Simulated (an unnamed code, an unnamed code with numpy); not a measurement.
Records of electronic-structure calculations.

```xyz
2
Lattice="3.693 0.000 0.000 0.000 3.693 0.000 0.000 0.000 3.693" Properties=species:S:1:pos:R:3 pbc="T T T" subject="Band extrema and thermoelectric coefficients of TlCl" method="DFT LDA, scalar-relativistic, plane waves, norm-conserving pseudopotentials" program="unnamed code and the unnamed code with numpy post-processing" settings_of_one_run="cutoff 843.553 eV, 8×8×8 k-mesh, fixed occupations, PAW set nc" cost="6 runs, 90 s in all on 4 threads of AMD EPYC (Zen 3), shared host (the runs of this entry)" notes="The database entry behind the starting cell differs from later determinations by our own check (0.1 to 0.3 % short, probably kX units). Semilocal functionals usually give gaps that are too small, and light masses that are too light along with them. Spin–orbit coupling is left out, which can shift and split bands of the heavier elements." gap="1.573 eV, direct" valence_band_maximum="X" conduction_band_minimum="X" electron_masses_m="0.123, 0.248, 0.248" electron_valleys="3" hole_masses_m="0.168, 0.496, 0.496" hole_valleys="3" seebeck_coefficient_at_300_k_n_type_1e19_cm_minus3_x_y_z="-192, -192, -192 µV/K" seebeck_coefficient_at_300_k_p_type_1e19_cm_minus3_x_y_z="262, 262, 262 µV/K"
Tl    0.000    0.000    0.000
Cl    1.846    1.846    1.846
```

[Launcher and loader lines and one remark on files are left out of these logs.]

[Logs are printed without paths, hosts, clocks, repeated set-up lines and the standing remarks that a program may print on its own settings, such as how far it seeks lower states.]

[Hosts, paths, dates, database ids (printed as entryN), source tags and the programs' standing remarks are cut or masked in the printed files.]
